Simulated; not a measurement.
# Relaxing glassy 76Al2O3-24P2O5 (mol %) (137 atoms)

Aim: bring glassy 76Al2O3-24P2O5 (mol %) (137 atoms) to a nearby minimum of the energy and see what moves.

Calculated with an electronic-structure code; Kohn-Sham DFT, PBEsol, PAW (set soft_2), plane waves.

This is a report of a sequence of runs, with most program output left out.

### 1. The structure

The cell holds 137 atoms: 38 Al, 12 P and 87 O. Cell: a = 11.638 Å, b = 11.638 Å, c = 11.638 Å, α = 90.0°, β = 90.0°, γ = 90.0°. 137 atoms (38 Al, 12 P, 87 O) placed at random at 2.77 g/cm³, melted at 4000 K for 10 ps at fixed volume with the Morse and Coulomb pair potential with partial charges (Pedone, Malavasi, Menziani, Cormack and Segre, J. Phys. Chem. B 110, 11780 (2006)). Quenched from 4000 K to 300 K at 50 K/ps and fixed volume, held 10 ps at zero pressure.

Limits known from the start: The quench rate of 50 K/ps is many orders above laboratory rates, so the cell is likely richer in defects and strain than a real sample. The network of bonds at the start is that of the classical potential that made the cell. Only the Γ point is sampled, in a cell whose shortest periodic width is 12 Å.

### 2. Single point at the start

The forces at the start show how far the geometry lies from a minimum of this functional.

Contents of input.yaml:

```yaml
crystal:
  lattice:
    - [11.63754, 0.0, 0.0]
    - [0.0, 11.63754, 0.0]
    - [0.0, 0.0, 11.63754]
  atoms:
    - { symbol: Al, position: [0.68525, 0.09248, 0.43801] }
    - { symbol: Al, position: [0.89465, 0.01485, 0.57772] }
    - { symbol: Al, position: [0.09103, 0.4076, 0.34848] }
    - { symbol: Al, position: [0.60936, 0.33222, 0.5407] }
    - { symbol: Al, position: [0.83042, 0.4798, 0.57071] }
    - { symbol: Al, position: [0.09508, 0.09237, 0.14298] }
    - { symbol: Al, position: [0.11238, 0.03036, 0.72269] }
    - { symbol: Al, position: [0.1297, 0.23331, 0.52452] }
    - { symbol: Al, position: [0.89567, 0.45574, 0.02079] }
    - { symbol: Al, position: [0.54104, 0.98312, 0.92344] }
    - { symbol: Al, position: [0.2931, 0.84774, 0.27704] }
    - { symbol: Al, position: [0.50688, 0.21503, 0.32634] }
    - { symbol: Al, position: [0.88496, 0.71022, 0.1482] }
    - { symbol: Al, position: [0.03196, 0.86196, 0.00964] }
    - { symbol: Al, position: [0.32008, 0.08185, 0.59667] }
    - { symbol: Al, position: [0.48884, 0.41737, 0.78433] }
    - { symbol: Al, position: [0.295, 0.1447, 0.33126] }
    - { symbol: Al, position: [0.72444, 0.86329, 0.44756] }
    - { symbol: Al, position: [0.34978, 0.23492, 0.93961] }
    - { symbol: Al, position: [0.1259, 0.26332, 0.86004] }
    - { symbol: Al, position: [0.3765, 0.74236, 0.62674] }
    - { symbol: Al, position: [0.88404, 0.65594, 0.88251] }
    - { symbol: Al, position: [0.21634, 0.01256, 0.92339] }
    - { symbol: Al, position: [0.12717, 0.33196, 0.09434] }
    - { symbol: Al, position: [0.5039, 0.1952, 0.75638] }
    - { symbol: Al, position: [0.73005, 0.86666, 0.73873] }
    - { symbol: Al, position: [0.80258, 0.00479, 0.96906] }
    - { symbol: Al, position: [0.9947, 0.8486, 0.7921] }
    - { symbol: Al, position: [0.86433, 0.25827, 0.60847] }
    - { symbol: Al, position: [0.07944, 0.59344, 0.97335] }
    - { symbol: Al, position: [0.84626, 0.04418, 0.25498] }
    - { symbol: Al, position: [0.29137, 0.33335, 0.68444] }
    [... 99 atom lines left out ...]
    - { symbol: O, position: [0.68778, 0.94389, 0.87675] }
    - { symbol: O, position: [0.53507, 0.12377, 0.87379] }
    - { symbol: O, position: [0.95606, 0.83126, 0.12869] }
    - { symbol: O, position: [0.10381, 0.57686, 0.63275] }
    - { symbol: O, position: [0.20302, 0.59102, 0.89084] }
    - { symbol: O, position: [0.82301, 0.35857, 0.92319] }
kpoints:
  mp_grid: { grid: [1, 1, 1] }
hamiltonian:
  xc: pbesol
scf:
  occupations: { method: fermi_dirac, width: 0.025 }
output:
  forces: true
```

The run is started by

```bash
dft run input.yaml --threads 4 --pin off --max-ram 8192MiB --backend cpu --events-out ev --progress --plain --runs-dir out
```

Elapsed: 14 s, on 4 threads of Intel Xeon Platinum 8488C (Sapphire Rapids), shared host; peak memory 2.3 GiB; 48 s of CPU time.

Numbers from this run:

| Property | Result |
| --- | --- |
| free energy | -77747.1677 eV |
| free energy per atom | -567.4976 eV/atom |
| SCF cycles | 10 |
| r.m.s. force component | 1.04 eV/Å |
| longest force | 3.936 eV/Å |
| Fermi energy | 6.585 eV |

The r.m.s. force component of 1.0 eV/Å sets the starting point.

Neighbours are counted within 2.38 Å (O-Al), 1.98 Å (O-P).

Length of the force by element and coordination:

| element | coordination | atoms | mean length of the force (eV/Å) | spread | least | most |
| --- | --- | --- | --- | --- | --- | --- |
| Al | all | 38 | 1.79 | 0.925 | 0.210 | 3.94 |
| Al | 4 | 26 | 1.94 | 0.903 | 0.335 | 3.94 |
| Al | 5 | 10 | 1.59 | 0.883 | 0.219 | 3.14 |
| Al | 6 | 2 | 0.908 | 0.699 | 0.210 | 1.61 |
| O | all | 87 | 1.49 | 0.650 | 0.362 | 3.86 |
| O | 2 | 50 | 1.42 | 0.561 | 0.362 | 2.55 |
| O | 3 | 34 | 1.57 | 0.714 | 0.495 | 3.86 |
| O | 4 | 3 | 1.70 | 1.02 | 0.629 | 3.08 |
| P | all | 12 | 2.05 | 0.940 | 0.719 | 3.78 |

### 3. Relaxation

The atoms are relaxed in the fixed cell, aiming at the force tolerance of the input.

input.yaml, as its differences from that of step 2:

```diff
@@ -15 +15,4 @@
   forces: true
+relax:
+  f_tol: 0.05
+  max_steps: 120
```

Run time: 94 s. Hardware: 4 threads; peak memory 2.3 GiB; 5.9 min of CPU time.

Step by step:

| step | energy less that of the first step (eV) | largest force component (eV/Å) |
| --- | --- | --- |
| 1 | 0.0000 | 3.9164 |
| 2 | -4.4229 | 2.4341 |
| 3 | -7.8740 | 0.8963 |
| 4 | -8.7230 | 0.4321 |
| 5 | -9.1447 | 0.1897 |
| 6 | -9.1996 | 0.2163 |
| 7 | -9.2106 | 0.1128 |
| 8 | -9.2416 | 0.1699 |
| 9 | -9.2373 | 0.3306 |
| 10 | -9.2499 | 0.0339 |

Relaxation step 9 was tried and not accepted.

The atoms that moved most (Å):

| atom | dx | dy | dz | length |
| --- | --- | --- | --- | --- |
| O63 | -0.246 | 0.431 | -0.166 | 0.523 |
| Al7 | -0.345 | 0.301 | -0.099 | 0.468 |
| O94 | 0.392 | -0.203 | -0.103 | 0.453 |
| O66 | 0.182 | -0.386 | -0.036 | 0.429 |
| O77 | 0.250 | 0.313 | -0.049 | 0.404 |
| O59 | -0.127 | -0.371 | -0.041 | 0.394 |
| O70 | 0.059 | 0.255 | 0.293 | 0.393 |
| O99 | 0.052 | -0.134 | 0.352 | 0.380 |

The relaxation changed the energy by -67.5 meV/atom, and atoms moved by 0.22 Å r.m.s., 0.52 Å at most.

### 4. Structure statistics after relaxation

Bonds before and after, by the cutoffs listed below:

| pair | bonds before | bonds after | mean before (Å) | mean after (Å) | spread before (Å) | spread after (Å) |
| --- | --- | --- | --- | --- | --- | --- |
| O-Al | 164 | 167 | 1.798 | 1.812 | 0.109 | 0.085 |
| O-P | 48 | 48 | 1.528 | 1.539 | 0.025 | 0.026 |

Density 2.94 g/cm³, 11.50 Å³ an atom.

g(r), total and by pair (bins of 0.2 Å):

| r (Å) | total | O-O | O-Al | O-P | Al-Al | Al-P | P-P |
| --- | --- | --- | --- | --- | --- | --- | --- |
| 1.40 | 0.03 | 0.00 | 0.00 | 0.28 | 0.00 | 0.00 | 0.00 |
| 1.60 | 1.44 | 0.00 | 0.34 | 11.96 | 0.00 | 0.00 | 0.00 |
| 1.80 | 2.95 | 0.00 | 8.38 | 0.00 | 0.00 | 0.00 | 0.00 |
| 2.00 | 0.31 | 0.00 | 0.88 | 0.00 | 0.00 | 0.00 | 0.00 |
| 2.20 | 0.04 | 0.00 | 0.12 | 0.00 | 0.00 | 0.00 | 0.00 |
| 2.40 | 0.44 | 0.99 | 0.10 | 0.00 | 0.00 | 0.00 | 0.00 |
| 2.60 | 1.23 | 2.83 | 0.11 | 0.00 | 0.61 | 0.00 | 0.00 |
| 2.80 | 1.24 | 2.40 | 0.21 | 0.15 | 1.69 | 1.00 | 0.00 |
| 3.00 | 1.15 | 1.45 | 0.40 | 0.46 | 2.87 | 2.82 | 1.02 |
| 3.20 | 1.08 | 0.98 | 0.77 | 0.47 | 2.74 | 3.10 | 0.00 |
| 3.40 | 0.92 | 0.63 | 1.19 | 1.04 | 1.44 | 0.48 | 0.00 |
| 3.60 | 0.75 | 0.50 | 1.07 | 1.25 | 0.48 | 0.00 | 0.00 |
| 3.80 | 0.95 | 0.66 | 1.30 | 1.26 | 0.48 | 0.77 | 0.58 |
| 4.00 | 1.11 | 0.64 | 1.52 | 2.21 | 0.43 | 0.69 | 0.00 |
| 4.20 | 1.19 | 0.54 | 1.75 | 1.97 | 0.74 | 1.02 | 4.43 |
| 4.40 | 1.09 | 1.04 | 1.25 | 1.03 | 0.72 | 0.85 | 2.24 |
| 4.60 | 1.10 | 1.19 | 1.04 | 0.74 | 1.11 | 1.56 | 2.04 |
| 4.80 | 0.93 | 1.29 | 0.63 | 0.71 | 0.79 | 0.89 | 1.49 |
| 5.00 | 1.02 | 1.31 | 0.71 | 0.51 | 1.28 | 1.44 | 1.39 |
| 5.20 | 0.97 | 1.38 | 0.60 | 0.67 | 1.10 | 0.82 | 0.95 |
| 5.40 | 1.00 | 1.19 | 0.83 | 0.74 | 1.13 | 1.27 | 0.31 |
| 5.60 | 0.97 | 1.04 | 0.74 | 1.23 | 1.19 | 1.23 | 1.12 |

Bonds by pair of elements; cutoffs follow the first minimum of g(r), held within bounds set by covalent radii, and pairs that aren't listed don't count as bonded:

| pair A-B | cutoff (Å) | bonds | mean length (Å) | spread (Å) | shortest (Å) | B about A | A about B |
| --- | --- | --- | --- | --- | --- | --- | --- |
| O-Al | 2.27 | 167 | 1.81 | 0.085 | 1.69 | 1.92 | 4.39 |
| O-P | 1.98 | 48 | 1.54 | 0.026 | 1.50 | 0.552 | 4 |

How many atoms have how many bonded neighbours:

| element | mean | 2 | 3 | 4 | 5 | 6 |
| --- | --- | --- | --- | --- | --- | --- |
| Al | 4.39 | 0 | 0 | 24 | 13 | 1 |
| O | 2.47 | 48 | 37 | 2 | 0 | 0 |
| P | 4 | 0 | 0 | 12 | 0 | 0 |

Bond angles (no mean is given where the spread exceeds 20°):

| angle | count | mean (°) | spread (°) |
| --- | --- | --- | --- |
| O-Al-O | 289 | - | - |
| Al-O-Al | 120 | 116 | 16.6 |
| O-P-O | 72 | 109 | 2.9 |
| Al-O-P | 50 | 139 | 14.9 |
| P-O-P | 1 | 133 | 0 |

Oxygen atoms by the number of network formers (Si, P, Ge, B, Al, As, Ga) bound to them:

| network formers bound to O | O atoms | per cent |
| --- | --- | --- |
| 0 | 0 | 0 |
| 1 | 0 | 0 |
| 2 | 48 | 55.2 |
| 3 | 37 | 42.5 |
| 4 | 2 | 2.3 |

Network units: each former by its oxygen neighbours and how many of them bridge to another former:

| former | O neighbours | bridging O | atoms |
| --- | --- | --- | --- |
| P | 4 | 4 | 12 |
| Al | 4 | 4 | 24 |
| Al | 5 | 5 | 13 |
| Al | 6 | 6 | 1 |

Bond length by coordination (bonds to H left out):

| element | coordination | atoms | mean bond length (Å) |
| --- | --- | --- | --- |
| Al | 4 | 24 | 1.77 |
| Al | 5 | 13 | 1.86 |
| Al | 6 | 1 | 1.90 |
| O | 2 | 48 | 1.66 |
| O | 3 | 37 | 1.82 |
| O | 4 | 2 | 1.94 |

Rings of the network by King's shortest-path rule, up to 12 atoms, one path for each pair of neighbours; H, halogens, alkali and alkaline-earth atoms are left out, and the last column divides by all other atoms, bonded or not:

| ring size (atoms) | rings | per network atom |
| --- | --- | --- |
| 4 | 15 | 0.109 |
| 6 | 33 | 0.241 |
| 8 | 68 | 0.496 |
| 10 | 47 | 0.343 |
| 12 | 22 | 0.161 |

First main peaks of g(r), for some of the pairs, lie near 2.6 Å (O-O), 1.8 Å (O-Al), 1.5 Å (O-P), 3.1 Å (Al-Al) and 3.1 Å (Al-P). By these cutoffs 63 % of Al atoms have 4, 55 % of O atoms have 2 and all P atoms have 4 bonded neighbours. 55 % of the oxygens bridge two formers (P and Al) and 0 % are non-bridging; 42 % join three; 2 % join four. The commonest Al unit has 4 oxygens, 4 of them shared with other formers (24 of 38 atoms). Rings of 8 atoms are the most common (37 % of those counted); sizes run from 4 to 12, where the search stops.

### 5. Single point at the relaxed geometry

One more single point at the end of the walk gives the fuller output and checks the residual forces.

Contents of input.yaml:

```yaml
crystal:
  lattice:
    - [11.63754, 0.0, 0.0]
    - [0.0, 11.63754, 0.0]
    - [0.0, 0.0, 11.63754]
  atoms:
    - { symbol: Al, position: [0.68578, 0.10259, 0.42638] }
    - { symbol: Al, position: [0.88099, 0.00839, 0.56896] }
    - { symbol: Al, position: [0.09349, 0.39301, 0.34757] }
    - { symbol: Al, position: [0.61351, 0.33042, 0.54781] }
    - { symbol: Al, position: [0.83254, 0.48397, 0.57674] }
    - { symbol: Al, position: [0.10737, 0.07919, 0.13899] }
    - { symbol: Al, position: [0.08277, 0.05626, 0.71417] }
    - { symbol: Al, position: [0.13312, 0.20506, 0.53503] }
    - { symbol: Al, position: [0.90934, 0.44745, 0.01045] }
    - { symbol: Al, position: [0.5443, 0.99247, 0.92187] }
    - { symbol: Al, position: [0.28939, 0.83889, 0.27234] }
    - { symbol: Al, position: [0.50421, 0.21709, 0.33084] }
    - { symbol: Al, position: [0.87596, 0.69973, 0.15539] }
    - { symbol: Al, position: [0.00875, 0.86537, 0.02206] }
    - { symbol: Al, position: [0.32305, 0.08518, 0.60429] }
    - { symbol: Al, position: [0.50327, 0.42285, 0.78606] }
    - { symbol: Al, position: [0.29945, 0.12497, 0.33082] }
    - { symbol: Al, position: [0.71954, 0.86145, 0.44158] }
    - { symbol: Al, position: [0.37105, 0.2214, 0.9434] }
    - { symbol: Al, position: [0.1268, 0.27693, 0.87525] }
    - { symbol: Al, position: [0.36543, 0.73367, 0.62211] }
    - { symbol: Al, position: [0.88279, 0.66157, 0.88182] }
    - { symbol: Al, position: [0.19557, 0.01674, 0.91596] }
    - { symbol: Al, position: [0.14673, 0.32899, 0.09646] }
    - { symbol: Al, position: [0.49808, 0.18956, 0.7479] }
    - { symbol: Al, position: [0.73403, 0.86326, 0.74104] }
    - { symbol: Al, position: [0.80333, 0.01674, 0.95616] }
    - { symbol: Al, position: [0.99237, 0.85959, 0.7929] }
    - { symbol: Al, position: [0.87116, 0.25826, 0.61122] }
    - { symbol: Al, position: [0.08884, 0.595, 0.96813] }
    - { symbol: Al, position: [0.84987, 0.0364, 0.24001] }
    - { symbol: Al, position: [0.28704, 0.34533, 0.68962] }
    [... 99 atom lines left out ...]
    - { symbol: O, position: [0.69079, 0.96257, 0.86123] }
    - { symbol: O, position: [0.50853, 0.13565, 0.88588] }
    - { symbol: O, position: [0.9278, 0.8379, 0.14094] }
    - { symbol: O, position: [0.104, 0.57077, 0.62205] }
    - { symbol: O, position: [0.2038, 0.59429, 0.86948] }
    - { symbol: O, position: [0.81656, 0.37981, 0.91031] }
kpoints:
  mp_grid: { grid: [1, 1, 1] }
hamiltonian:
  xc: pbesol
scf:
  occupations: { method: fermi_dirac, width: 0.025 }
output:
  forces: true
  stress: true
  populations: true
  dos:
    method: { smearing: { sigma: 0.1 } }
    de: 0.1
    projected: { site_lists: { Al: [Al], O: [O], P: [P] } }
  eigenvalues: true
  write_density: true
  write_potential: true
  volumetric_format: npy
```

Wall time 22 s (4 threads); peak memory 2.4 GiB.

Read from the output:

| Quantity | Value |
| --- | --- |
| free energy | -77756.4175 eV |
| free energy per atom | -567.5651 eV/atom |
| SCF cycles | 10 |
| pressure | 1.853 GPa |
| r.m.s. force component | 0.01087 eV/Å |
| longest force | 0.04061 eV/Å |
| Fermi energy | 6.374 eV |
| gap (highest filled to lowest empty level) | 3.871 eV |
| spilling of the projection | 0.01205 |

Löwdin charges by element and coordination (they lack the spilled electrons, 0.061 e an atom on average):

| element | coordination | atoms | mean charge (e) | spread | least | most |
| --- | --- | --- | --- | --- | --- | --- |
| Al | all | 38 | 1.34 | 0.0307 | 1.27 | 1.40 |
| Al | 4 | 24 | 1.35 | 0.0241 | 1.31 | 1.40 |
| Al | 5 | 13 | 1.31 | 0.013 | 1.29 | 1.33 |
| Al | 6 | 1 | 1.27 | 0 | 1.27 | 1.27 |
| O | all | 87 | -0.793 | 0.0389 | -0.873 | -0.702 |
| O | 2 | 48 | -0.775 | 0.0322 | -0.873 | -0.702 |
| O | 3 | 37 | -0.817 | 0.0347 | -0.850 | -0.716 |
| O | 4 | 2 | -0.797 | 0.0102 | -0.807 | -0.787 |
| P | all | 12 | 2.21 | 0.0122 | 2.19 | 2.23 |

Density of states as counts of states in windows of 1 eV (from the Fermi level), total and the larger projections:

| from (eV) | to (eV) | total | O p | Al p | O s |
| --- | --- | --- | --- | --- | --- |
| -18 | -17 | 4.0 | 0.0 | 0.6 | 3.2 |
| -17 | -13 | 0.0 | 0.0 | 0.0 | 0.0 |
| -13 | -12 | 4.0 | 2.4 | 0.1 | 0.6 |
| -12 | -11 | 7.7 | 4.7 | 0.3 | 1.1 |
| -11 | -10 | 13.6 | 8.5 | 0.7 | 1.9 |
| -10 | -9 | 24.1 | 17.2 | 1.0 | 0.8 |
| -9 | -8 | 43.9 | 32.2 | 2.6 | 1.6 |
| -8 | -7 | 47.1 | 35.8 | 4.2 | 1.9 |
| -7 | -6 | 60.3 | 48.9 | 5.9 | 1.9 |
| -6 | -5 | 82.7 | 72.0 | 5.3 | 1.8 |
| -5 | -4 | 93.5 | 86.1 | 3.2 | 1.1 |
| -4 | -3 | 90.8 | 86.1 | 1.9 | 0.8 |
| -3 | -2 | 52.6 | 50.6 | 0.8 | 0.4 |
| -2 | -1 | 1.6 | 1.5 | 0.0 | 0.0 |
| -1 | 1 | 0.0 | 0.0 | 0.0 | 0.0 |
| 1 | 2 | 1.7 | 0.1 | 0.1 | 0.5 |
| 2 | 3 | 0.3 | 0.0 | 0.0 | 0.1 |
| 3 | 4 | 11.3 | 1.5 | 3.7 | 2.2 |
| 4 | 5 | 23.5 | 3.1 | 9.3 | 3.6 |

Between -25 and -18 eV lie 170 more states.

The levels nearest the highest filled one (over half full), pooled over k-points and spins:

| level less the highest filled one (eV) | occupation |
| --- | --- |
| -0.472 | 2 |
| -0.442 | 2 |
| -0.365 | 2 |
| -0.231 | 2 |
| -0.183 | 2 |
| 0 | 2 |
| 3.87 | 0 |
| 5.23 | 0 |
| 5.27 | 0 |
| 5.40 | 0 |
| 5.60 | 0 |
| 5.80 | 0 |

Mean Löwdin charges: Al +1.34, O -0.79, P +2.21 e (they miss 1.2 % of the electrons, so they add up to more than the cell's charge).

A closer look about Al28, which has 6 bonded neighbours where the commonest count for Al is 4: 9 atoms, nearest first, numbered in the order of the input, with positions taken from that point.

| atom | x | y | z | distance (Å) | bonds | Löwdin charge (e) |
| --- | --- | --- | --- | --- | --- | --- |
| Al28 | 0.00 | 0.00 | 0.00 | 0.00 | 6 | 1.27 |
| O56 | -1.62 | -0.85 | 0.04 | 1.83 | 3 | -0.84 |
| O64 | 1.62 | 0.82 | 0.20 | 1.83 | 3 | -0.83 |
| O73 | 0.50 | -1.06 | -1.41 | 1.83 | 2 | -0.75 |
| O128 | -0.52 | 1.43 | -1.06 | 1.85 | 3 | -0.83 |
| O117 | -0.74 | 1.02 | 1.53 | 1.98 | 3 | -0.84 |
| O129 | 0.37 | -1.34 | 1.58 | 2.10 | 4 | -0.79 |
| Al14 | 0.19 | 0.07 | 2.67 | 2.67 | 4 | 1.32 |
| Al7 | 1.05 | 2.29 | -0.92 | 2.68 | 5 | 1.32 |

The column of bonds counts only the pairs O-Al within 2.27 Å, O-P within 1.98 Å; other neighbours, such as metal atoms beside each other in a compound, aren't counted, and periodic images can show an atom twice.

### 6. Summary of results

```
energy change in the relaxation                  : -67.52 meV/atom
r.m.s. displacement                              : 0.2246 Å
largest displacement                             : 0.5235 Å
free energy per atom                             : -567.5651 eV/atom
pressure                                         : 1.853 GPa
r.m.s. force component                           : 0.01087 eV/Å
gap (highest filled to lowest empty level) : 3.871 eV
wall time of the 3 DFT runs                      : 2.2 min
```

**Reading.** Relaxation lowers the energy by 67.5 meV/atom and moves atoms by 0.22 Å r.m.s.; the r.m.s. force component goes from 1.0 to 0.011 eV/Å. By the final cutoffs 0 of 212 bonded pairs parted and 3 joined. First to last step the energy falls by 9.250 eV; the largest move, 0.52 Å, is that of O63. The O-Al bonds change most in mean length: from 1.798 Å (spread 0.109) to 1.812 Å (spread 0.085), and their number from 164 to 167. With the cutoffs above, 63 % of Al atoms have 4, 55 % of O atoms have 2 and all P atoms have 4 bonded neighbours. 55 % of the oxygens bridge two formers (P and Al) and 0 % are non-bridging; 42 % join three; 2 % join four. Between filled and empty levels lie 3.87 eV (at Γ alone); a semilocal functional tends to put such gaps too low. In a disordered cell it changes from sample to sample, and tail or defect levels can set it.

What to keep in mind: The network of bonds at the start is that of the classical potential that made the cell; in DFT 0 of its 212 bonded pairs passed out of the cutoffs and 3 came within them. The pressure of 1.9 GPa says that the cell would expand at this level of theory.

[Logs are printed without paths, hosts, clocks, repeated set-up lines and the standing remarks that a program may print on its own settings, such as how far it seeks lower states.]

[Hosts, paths, dates, database ids (printed as entryN), source tags and the programs' standing remarks are cut or masked in the printed files.]
